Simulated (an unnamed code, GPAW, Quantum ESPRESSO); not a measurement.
# Angle-resolved view of monolayer AlClO, part 6 of 8

Aim: the bands that angle-resolved photoemission would see on monolayer AlClO, and the vacuum level.

unnamed code, Quantum ESPRESSO 7.5 and GPAW 26.7.0; DFT, LDA, plane-wave PAW, default files, scalar-relativistic (the session's first sound run).

So far. Step 4 (Bands by layer): The largest force component on a free atom is 0.107 eV/Å. The relaxation held a dispersion term that this run leaves out, so the two needn't agree; the term doesn't enter the levels.

## 8. Quantum ESPRESSO: bands

Level of this step: DFT, LDA, plane waves, ultrasoft GBRV pseudopotentials, scalar-relativistic (Quantum ESPRESSO).

The bands are solved at chosen points on the fixed potential, and their plane-wave coefficients give each state's share by layer.

File bands.in:

```
&control
  calculation = 'bands'
  prefix = 'pes'
  outdir = './tmp'
  pseudo_dir = './pp'
  verbosity = 'high'
/
&system
  ibrav = 0
  nat = 6
  ntyp = 3
  ecutwfc = 40.0
  ecutrho = 200.0
  occupations = 'smearing'
  nbnd = 24
  smearing = 'fd'
  degauss = 0.00147
/
&electrons
  conv_thr = 3.6e-08
  mixing_beta = 0.3
  electron_maxstep = 120
  mixing_mode = 'local-TF'
  diago_full_acc = .true.
/
ATOMIC_SPECIES
Cl 35.4500 cl_lda_v1.4.uspp.F.UPF
Al 26.9815 al_lda_v1.uspp.F.UPF
O 15.9990 o_lda_v1.2.uspp.F.UPF
CELL_PARAMETERS angstrom
 3.090831040 0.000000000 0.000000000
 0.000000000 3.571770747 0.000000000
 0.000000000 0.000000000 19.602000000
ATOMIC_POSITIONS crystal
Cl 0.500000000 0.500000000 0.626311808
Al 0.000000000 0.500000000 0.541695991
O -0.000000000 0.000000000 0.519776309
O 0.500000000 0.500000000 0.480223691
Al 0.500000000 -0.000000000 0.458304009
Cl 0.000000000 -0.000000000 0.373688192
K_POINTS crystal
48
 0.50000000 0.00000000 0.00000000 1
 0.45833333 0.00000000 0.00000000 1
 0.41666667 0.00000000 0.00000000 1
 0.37500000 0.00000000 0.00000000 1
 0.33333333 0.00000000 0.00000000 1
 0.29166667 0.00000000 0.00000000 1
 ! [... 40 more points ...]
 0.50000000 0.08333333 0.00000000 1
 0.50000000 0.04166667 0.00000000 1
```

Command:

```bash
$ OMP_NUM_THREADS=1 mpirun -n 4 pw.x -nk 4 -in bands.in > bands.out
```

Log:

```text
[banner, memory and clock lines left out]
Program PWSCF v.7.5 starts

          URL

     Atomic positions and unit cell read from directory:
     ./tmp/pes.save/

     Message from routine setup:
     using ibrav=0 with symmetry is DISCOURAGED, use correct ibrav instead

     G-vector sticks info

     bravais-lattice index     =            0
     lattice parameter (alat)  =       5.8408  a.u.
     unit-cell volume          =    1460.3462 (a.u.)^3
     number of atoms/cell      =            6
     number of atomic types    =            3
     number of electrons       =        32.00
     number of Kohn-Sham states=           24
     kinetic-energy cutoff     =      40.0000  Ry
     charge density cutoff     =     200.0000  Ry
     Exchange-correlation= SLA  PZ   NOGX NOGC
                           (   1   1   0   0   0   0   0)

     celldm(1)=   5.840824  celldm(2)=   0.000000  celldm(3)=   0.000000
     celldm(4)=   0.000000  celldm(5)=   0.000000  celldm(6)=   0.000000

     crystal axes: (cart. coord. in units of alat)
               a(1) = (   1.000000   0.000000   0.000000 )
               a(2) = (   0.000000   1.155602   0.000000 )
               a(3) = (   0.000000   0.000000   6.341984 )

     reciprocal axes: (cart. coord. in units 2 pi/alat)
               b(1) = (  1.000000  0.000000  0.000000 )
               b(2) = (  0.000000  0.865350  0.000000 )
               b(3) = (  0.000000  0.000000  0.157679 )

     PseudoPot. # 1 for Cl read from file:
     ./pp/cl_lda_v1.4.uspp.F.UPF
     Pseudo is Ultrasoft + core correction, Zval =  7.0
     Generated by new atomic code, or converted to UPF format
     Using radial grid of  909 points,  6 beta functions with:
                l(1) =   0
                l(2) =   0
                l(3) =   1
                l(4) =   1
                l(5) =   2
                l(6) =   2
     Q(r) pseudized with  8 coefficients,  rinner =    1.300   1.300   1.300
                                                       1.300   1.300

     PseudoPot. # 2 for Al read from file:
     ./pp/al_lda_v1.uspp.F.UPF
     Pseudo is Ultrasoft + core correction, Zval =  3.0
     Generated by new atomic code, or converted to UPF format
     Using radial grid of  893 points,  3 beta functions with:
                l(1) =   0
                l(2) =   1
                l(3) =   2
     Q(r) pseudized with  8 coefficients,  rinner =    0.900   0.900   0.900
                                                       0.900   0.900

     PseudoPot. # 3 for O  read from file:
     ./pp/o_lda_v1.2.uspp.F.UPF
     Pseudo is Ultrasoft + core correction, Zval =  6.0
     Generated by new atomic code, or converted to UPF format
     Using radial grid of  737 points,  5 beta functions with:
                l(1) =   0
                l(2) =   0
                l(3) =   1
                l(4) =   1
                l(5) =   2
     Q(r) pseudized with  8 coefficients,  rinner =    0.900   0.900   0.900
                                                       0.900   0.900

     atomic species   valence    mass     pseudopotential
     Cl                7.00    35.45000     Cl( 1.00)
     Al                3.00    26.98150     Al( 1.00)
     O                 6.00    15.99900     O ( 1.00)

      8 Sym. Ops., with inversion, found ( 4 have fractional translation)

                                    s                        frac. trans.

      isym =  1     identity

 cryst.   s( 1) = (     1          0          0      )
                  (     0          1          0      )
                  (     0          0          1      )

 cart.    s( 1) = (  1.0000000  0.0000000  0.0000000 )
                  (  0.0000000  1.0000000  0.0000000 )
                  (  0.0000000  0.0000000  1.0000000 )

      isym =  2     180 deg rotation - cart. axis [0,0,1]

 cryst.   s( 2) = (    -1          0          0      )
                  (     0         -1          0      )
                  (     0          0          1      )

 cart.    s( 2) = ( -1.0000000  0.0000000  0.0000000 )
                  (  0.0000000 -1.0000000  0.0000000 )
                  (  0.0000000  0.0000000  1.0000000 )

      isym =  3     180 deg rotation - cart. axis [0,1,0]

 cryst.   s( 3) = (    -1          0          0      )    f =(  0.5000000 )
                  (     0          1          0      )       (  0.5000000 )
                  (     0          0         -1      )       (  0.0000000 )

 cart.    s( 3) = ( -1.0000000  0.0000000  0.0000000 )    f =(  0.5000000 )
                  (  0.0000000  1.0000000  0.0000000 )       (  0.5778010 )
                  (  0.0000000  0.0000000 -1.0000000 )       (  0.0000000 )

      isym =  4     180 deg rotation - cart. axis [1,0,0]

 cryst.   s( 4) = (     1          0          0      )    f =(  0.5000000 )
                  (     0         -1          0      )       (  0.5000000 )
                  (     0          0         -1      )       (  0.0000000 )

 cart.    s( 4) = (  1.0000000  0.0000000  0.0000000 )    f =(  0.5000000 )
                  (  0.0000000 -1.0000000  0.0000000 )       (  0.5778010 )
                  (  0.0000000  0.0000000 -1.0000000 )       (  0.0000000 )

      isym =  5     inversion

 cryst.   s( 5) = (    -1          0          0      )    f =(  0.5000000 )
                  (     0         -1          0      )       (  0.5000000 )
                  (     0          0         -1      )       (  0.0000000 )

 cart.    s( 5) = ( -1.0000000  0.0000000  0.0000000 )    f =(  0.5000000 )
                  (  0.0000000 -1.0000000  0.0000000 )       (  0.5778010 )
                  (  0.0000000  0.0000000 -1.0000000 )       (  0.0000000 )

      isym =  6     inv. 180 deg rotation - cart. axis [0,0,1]

 cryst.   s( 6) = (     1          0          0      )    f =(  0.5000000 )
                  (     0          1          0      )       (  0.5000000 )
                  (     0          0         -1      )       (  0.0000000 )

 cart.    s( 6) = (  1.0000000  0.0000000  0.0000000 )    f =(  0.5000000 )
                  (  0.0000000  1.0000000  0.0000000 )       (  0.5778010 )
                  (  0.0000000  0.0000000 -1.0000000 )       (  0.0000000 )

      isym =  7     inv. 180 deg rotation - cart. axis [0,1,0]

 cryst.   s( 7) = (     1          0          0      )
                  (     0         -1          0      )
                  (     0          0          1      )

 cart.    s( 7) = (  1.0000000  0.0000000  0.0000000 )
                  (  0.0000000 -1.0000000  0.0000000 )
                  (  0.0000000  0.0000000  1.0000000 )

      isym =  8     inv. 180 deg rotation - cart. axis [1,0,0]

 cryst.   s( 8) = (    -1          0          0      )
[...]
4        O      tau(   4) = (  0.5000000  0.5000000  0.4802237  )
         5        Al     tau(   5) = (  0.5000000  0.0000000  0.4583040  )
         6        Cl     tau(   6) = (  0.0000000  0.0000000  0.3736882  )

     number of k points=    48  Fermi-Dirac smearing, width (Ry)=  0.0015
                       cart. coord. in units 2pi/alat
        k(    1) = (   0.5000000   0.0000000   0.0000000), wk =   0.0416667
        k(    2) = (   0.4583333   0.0000000   0.0000000), wk =   0.0416667
        k(    3) = (   0.4166667   0.0000000   0.0000000), wk =   0.0416667
        k(    4) = (   0.3750000   0.0000000   0.0000000), wk =   0.0416667
        k(    5) = (   0.3333333   0.0000000   0.0000000), wk =   0.0416667
        k(    6) = (   0.2916667   0.0000000   0.0000000), wk =   0.0416667
        k(    7) = (   0.2500000   0.0000000   0.0000000), wk =   0.0416667
        k(    8) = (   0.2083333   0.0000000   0.0000000), wk =   0.0416667
        k(    9) = (   0.1666667   0.0000000   0.0000000), wk =   0.0416667
        k(   10) = (   0.1250000   0.0000000   0.0000000), wk =   0.0416667
        k(   11) = (   0.0833333   0.0000000   0.0000000), wk =   0.0416667
        k(   12) = (   0.0416667   0.0000000   0.0000000), wk =   0.0416667
        k(   13) = (   0.0000000   0.0000000   0.0000000), wk =   0.0416667
        k(   14) = (   0.0000000   0.0360562   0.0000000), wk =   0.0416667
        k(   15) = (   0.0000000   0.0721125   0.0000000), wk =   0.0416667
        k(   16) = (   0.0000000   0.1081687   0.0000000), wk =   0.0416667
[...]
cryst. coord.
[...]
k(   41) = (   0.5000000   0.3333333   0.0000000), wk =   0.0416667
        k(   42) = (   0.5000000   0.2916667   0.0000000), wk =   0.0416667
        k(   43) = (   0.5000000   0.2500000   0.0000000), wk =   0.0416667
        k(   44) = (   0.5000000   0.2083333   0.0000000), wk =   0.0416667
        k(   45) = (   0.5000000   0.1666667   0.0000000), wk =   0.0416667
        k(   46) = (   0.5000000   0.1250000   0.0000000), wk =   0.0416667
        k(   47) = (   0.5000000   0.0833333   0.0000000), wk =   0.0416667
        k(   48) = (   0.5000000   0.0416667   0.0000000), wk =   0.0416667

     Dense  grid:    69767 G-vectors     FFT dimensions: (  30,  32, 180)

     Smooth grid:    49853 G-vectors     FFT dimensions: (  24,  30, 150)

     The potential is recalculated from file :
     ./tmp/pes.save/charge-density

     negative rho (up, down):  2.936E-02 0.000E+00
     Starting wfcs are   24 randomized atomic wfcs

     Band Structure Calculation
     Davidson diagonalization with overlap

     Computing kpt #:     1  of    12 on this pool

     Computing kpt #:     2  of    12 on this pool

     Computing kpt #:     3  of    12 on this pool

     Computing kpt #:     4  of    12 on this pool

     Computing kpt #:     5  of    12 on this pool

     Computing kpt #:     6  of    12 on this pool

     Computing kpt #:     7  of    12 on this pool

     Computing kpt #:     8  of    12 on this pool

     Computing kpt #:     9  of    12 on this pool

     Computing kpt #:    10  of    12 on this pool

     Computing kpt #:    11  of    12 on this pool

     Computing kpt #:    12  of    12 on this pool

     ethr =  1.12E-10,  avg # of iterations = 52.4

     End of band structure calculation

          k = 0.5000 0.0000 0.0000 (  6300 PWs)   bands (ev):

   -20.7903 -20.7903 -16.3236 -16.3236  -8.4703  -8.4703  -7.8589  -7.8589
    -7.4625  -7.4625  -5.5154  -5.5154  -4.3061  -4.3061  -3.1971  -3.1971
     3.6515   3.6515   6.6471   6.6471   6.9305   6.9305   7.6762   7.6762

          k = 0.4583 0.0000 0.0000 (  6288 PWs)   bands (ev):

   -21.0030 -20.5816 -16.3599 -16.3208  -8.5569  -8.3509  -7.9236  -7.7452
    -7.7005  -7.1759  -5.6653  -5.3584  -4.4135  -4.2128  -3.2262  -3.1902
     3.6123   3.7712   6.4530   6.5713   6.8781   7.0507   7.5428   7.7602

          k = 0.4167 0.0000 0.0000 (  6288 PWs)   bands (ev):

   -21.2148 -20.3818 -16.4269 -16.3509  -8.6216  -8.1831  -8.0188  -7.8948
    -7.4659  -6.8917  -5.7885  -5.2085  -4.5268  -4.1379  -3.2741  -3.2060
     3.6549   3.9650   6.0907   6.3221   6.8754   7.2042   7.2488   7.5074

          k = 0.3750 0.0000 0.0000 (  6280 PWs)   bands (ev):

   -21.4209 -20.1953 -16.5182 -16.4094  -8.6624  -8.2784  -7.9618  -7.8010
    -7.1732  -6.6166  -5.8573  -5.0789  -4.6317  -4.0831  -3.3354  -3.2426
     3.7748   4.2195   5.6768   6.0165   6.7713   6.9010   7.1473   7.5261

          k = 0.3333 0.0000 0.0000 (  6254 PWs)   bands (ev):

   -21.6169 -20.0260 -16.6257 -16.4892  -8.6743  -8.5200  -7.6947  -7.6890
    -6.8389  -6.3579  -5.8356  -4.9907  -4.6980  -4.0477  -3.4032  -3.2959
     3.9598   4.5077   5.2619   5.7128   6.3492   6.7711   6.9381   7.3248

          k = 0.2917 0.0000 0.0000 (  6236 PWs)   bands (ev):

   -21.7988 -19.8769 -16.7408 -16.5821  -8.7402  -8.6577  -7.6020  -7.3987
[...]
k = 0.2500 0.0000 0.0000 (  6236 PWs)   bands (ev):

[...]
k = 0.2083 0.0000 0.0000 (  6226 PWs)   bands (ev):

[...]
k = 0.1667 0.0000 0.0000 (  6204 PWs)   bands (ev):

[...]
k = 0.1250 0.0000 0.0000 (  6190 PWs)   bands (ev):

[...]
k = 0.0833 0.0000 0.0000 (  6205 PWs)   bands (ev):

[...]
k = 0.0417 0.0000 0.0000 (  6201 PWs)   bands (ev):

[...]
k = 0.0000 0.0000 0.0000 (  6197 PWs)   bands (ev):

[...]
k = 0.0000 0.0361 0.0000 (  6195 PWs)   bands (ev):

[...]
k = 0.0000 0.0721 0.0000 (  6191 PWs)   bands (ev):

[...]
k = 0.0000 0.1082 0.0000 (  6195 PWs)   bands (ev):

[...]
k = 0.5000 0.2884 0.0000 (  6264 PWs)   bands (ev):

[...]
k = 0.5000 0.2524 0.0000 (  6252 PWs)   bands (ev):

[...]
k = 0.5000 0.2163 0.0000 (  6252 PWs)   bands (ev):

[...]
k = 0.5000 0.1803 0.0000 (  6254 PWs)   bands (ev):

[...]
k = 0.5000 0.1442 0.0000 (  6262 PWs)   bands (ev):

[...]
k = 0.5000 0.1082 0.0000 (  6288 PWs)   bands (ev):

[...]
-6.8046  -6.8046  -5.4335  -5.4335  -4.3116  -4.3116  -3.4112  -3.4112
     3.6397   3.6397   6.2731   6.2731   6.9767   6.9767   7.6608   7.6608

          k = 0.5000 0.0721 0.0000 (  6288 PWs)   bands (ev):

   -20.7756 -20.7756 -16.3110 -16.3110  -8.5728  -8.5728  -8.2094  -8.2094
    -7.0372  -7.0372  -5.4802  -5.4802  -4.3088  -4.3088  -3.2977  -3.2977
     3.6436   3.6436   6.5302   6.5302   6.8882   6.8882   7.6746   7.6746

          k = 0.5000 0.0361 0.0000 (  6292 PWs)   bands (ev):

   -20.7866 -20.7866 -16.3204 -16.3204  -8.4817  -8.4817  -8.0214  -8.0214
    -7.2950  -7.2950  -5.5068  -5.5068  -4.3068  -4.3068  -3.2231  -3.2231
     3.6491   3.6491   6.6413   6.6413   6.8936   6.8936   7.6770   7.6770

     XML data file, pseudopotentials, collected wavefunctions

```

A(k,E), total over k along the path and E. Zero: valence-band maximum.

Ten even steps from '0' (0.02 eV⁻¹) to '9' (4.74 eV⁻¹), each cell a mean:
```
013443443345530025610000003200
001454445665446785562000141000
002456545555765410038655410000
443122344343100000001465544444
110001222210000000000000011111
000000011000000000000000000000
000000000000000000000000000000
000000000000000000000000000000
000000000000000000000000000000
000000000000000000000000000000
000000000000000000000000000000
000000000000000000000000000000
000000000000000000000000000000
000000000000000000000000000000
321100011111111000000000000023
334555899876555531001111124543
433348766754455576667899986544
134564111366421238898655532211
432333333324676687822222345544
123443443222345521231000111111
013222112211345520025334544410
332321222343310034456875200144
```
Columns: k along the path (Å⁻¹) from 0 to 3.79 (not evenly spaced); rows upwards: E (eV) from -4.26 to 9.14.

Peaks of A(k,E) at the labelled points: for each region the eleven nearest the zero at most, each over 6 % of that point's highest, and the highest may be left out; weight and spread sum the levels within three half widths or 0.3 eV, so near peaks share levels. Peaks of the spectral function, the first 40 of 78 rows:

| point | weight on | E (eV) | A (1/eV) | weight near the peak | rms spread of levels (eV) |
| --- | --- | --- | --- | --- | --- |
| X | total | -2.32 | 4.352 | 2 | 0 |
| X | total | -1.12 | 4.379 | 2 | 0 |
| X | total | 0 | 4.345 | 2 | 0 |
| X | total | 6.84 | 4.24 | 2 | 0 |
| X | top | -2.32 | 0.972 | 0.444 | 0 |
| X | top | -1.12 | 1.41 | 0.643 | 0 |
| X | top | 0 | 2.078 | 0.966 | 0 |
| X | top | 6.84 | 1.297 | 0.612 | 0 |
| X | middle | -2.32 | 2.18 | 1.007 | 0 |
| X | middle | -1.12 | 1.261 | 0.576 | 0 |
| X | middle | 6.84 | 1.041 | 0.491 | 0 |
| Γ | total | -4.18 | 2.203 | 1 | 0 |
| Γ | total | -2.98 | 2.501 | 2 | 0.224 |
| Γ | total | -2.52 | 2.814 | 2 | 0.161 |
| Γ | total | -2.22 | 2.721 | 2 | 0.161 |
| Γ | total | -0.96 | 4.81 | 2 | 0.008 |
| Γ | total | -0.44 | 5.755 | 4 | 0.122 |
| Γ | total | -0.26 | 5.731 | 4 | 0.122 |
| Γ | total | 6.06 | 2.292 | 1 | 0 |
| Γ | total | 6.82 | 2.561 | 1 | 0 |
| Γ | total | 7.28 | 2.899 | 2 | 0.16 |
| Γ | total | 7.6 | 2.942 | 3 | 0.305 |
| Γ | top | -2.98 | 0.624 | 0.473 | 0.223 |
| Γ | top | -2.54 | 0.559 | 0.547 | 0.285 |
| Γ | top | -0.96 | 1.125 | 0.411 | 0.006 |
| Γ | top | -0.44 | 2.519 | 1.812 | 0.123 |
| Γ | top | -0.26 | 2.521 | 1.812 | 0.123 |
| Γ | top | 6.06 | 0.684 | 0.3 | 0 |
| Γ | top | 6.82 | 0.72 | 0.281 | 0 |
| Γ | top | 7.28 | 0.833 | 0.466 | 0.152 |
| Γ | top | 7.58 | 0.597 | 0.817 | 0.335 |
| Γ | top | 8.02 | 0.902 | 0.509 | 0.196 |
| Γ | top | 8.62 | 1.268 | 0.572 | 0.028 |
| Γ | middle | -4.18 | 2.046 | 0.95 | 0 |
| Γ | middle | -2.98 | 1.022 | 0.852 | 0.223 |
| Γ | middle | -2.52 | 1.43 | 1.269 | 0.156 |
| Γ | middle | -2.22 | 1.957 | 1.269 | 0.156 |
| Γ | middle | -0.98 | 2.405 | 1.099 | 0.007 |
| Γ | middle | -0.44 | 0.598 | 0.291 | 0.106 |
| Γ | middle | 6.06 | 0.714 | 0.315 | 0 |

Levels are drawn here with a half width of 0.15 eV, so heights of A(k,E) don't compare between steps with other widths.

(Part 6 of 8 ends here.)

[Logs are printed without paths, hosts, clocks, repeated set-up lines and the standing remarks that a program may print on its own settings, such as how far it seeks lower states.]

[Hosts, paths, dates, database ids (printed as entryN), source tags and the programs' standing remarks are cut or masked in the printed files.]

[Maps of the electrostatic potential energy from the unnamed code leave out the sawtooth potential of an applied field or a dipole correction, so their vacuum need not be flat; work functions include it.]
